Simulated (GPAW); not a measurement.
A computed O K-edge spectrum of one site in a crystal of H, Mn and O, with its zero at a photon energy of about 527.3 eV (LDA puts this hole about 4 eV below PBE, itself good to a few eV). Method: GPAW, LDA, excited-electron core hole (neutral cell) in a small cell, dipole transitions, broadening that rises with energy.

Energy from the lowest empty level; intensity scaled to a mean of 1 over the first 20 eV:

```csv
E (eV),intensity
-2.0,0.00
-1.0,0.00
0.0,0.54
1.0,1.01
2.0,1.68
3.0,1.48
4.0,1.50
5.0,2.19
6.0,1.78
7.0,1.02
8.0,0.87
9.0,0.78
10.0,0.56
11.0,0.55
12.0,0.63
13.0,0.63
14.0,0.64
15.0,0.71
16.0,0.76
17.0,0.76
18.0,0.80
19.0,0.83
20.0,0.82
21.0,0.82
22.0,0.84
23.0,0.87
24.0,0.88
25.0,0.86
26.0,0.82
27.0,0.76
28.0,0.71
29.0,0.68
30.0,0.67
31.0,0.68
32.0,0.68
```

Q: What surroundings does the absorber have?

A K edge sees empty p states; the first features are O p mixed into the empty d states of the Mn neighbours, and the broad ones above probably into the cations' higher empty bands. It is atom 3 of MnH2O2 (P1), with 1 H at 0.98 Å, 2 Mn at 2.21 Å and 1 Mn at 2.24 Å (distorted tetrahedral, site symmetry 1). Its main maxima below 24 eV lie at 2.2 eV (1.71), 5.2 eV (2.22) and 23.9 eV (0.88). A near-edge spectrum doesn't fix the structure by itself; it is matched against candidates. The hole lies in one spin channel, while the script sums the empty states of both and takes the lower zero; where the two channels are split, this blurs and shifts the curve. The unit cell's mesh shows no gap over 0.35 eV. That is right for a metallic compound; for a small-gap or correlated insulator it would be the fault of the functional or of the assumed magnetic order, and the hole would be screened too well. The crystal has 2 inequivalent O sites and not all are shown here, while a measurement adds them all. The spins start ferromagnetically in a simple order, which needn't be the measured one; gap and edge can depend on it. The holes are only 5.8 Å apart, so the shape is probably not converged with cell size; no larger cell was run here. The mesh is coarse (0.32 Å⁻¹ between points), so small maxima may be mesh ripples. The structure is a computed Materials Project entry and may be a hypothetical form.

Wall times of the underlying runs (GPAW, LDA, spin-polarised, MnH2O2, cutoff 500 eV), all on 4 MPI ranks of Intel Xeon Platinum 8488C (Sapphire Rapids), shared host:

| run | atoms | k-mesh | spectrum's k-mesh | empty bands | core hole | wall time |
| --- | --- | --- | --- | --- | --- | --- |
| SCF | 5 | 7×7×4 | – | – | – | 26 s |
| core-level spectrum | 15 | 3×3×4 | 4×4×5 | 105 | XCH | 3 min |

[Banner, clock and machine lines of the logs are left out without a mark of their own.]

[Logs are printed without paths, hosts, clocks, repeated set-up lines and the standing remarks that a program may print on its own settings, such as how far it seeks lower states.]

[Hosts, paths, dates, database ids (printed as entryN), source tags and the programs' standing remarks are cut or masked in the printed files.]

[Lists of maxima count a maximum above −3 eV only where it reaches 4 % of the highest in the window and stands out from its surroundings by 2 % of it (1.5 % where it reaches 55 %); shoulders and weaker maxima are passed over, and of the rest the first, up to two pre-edge ones and the few strongest are named.]
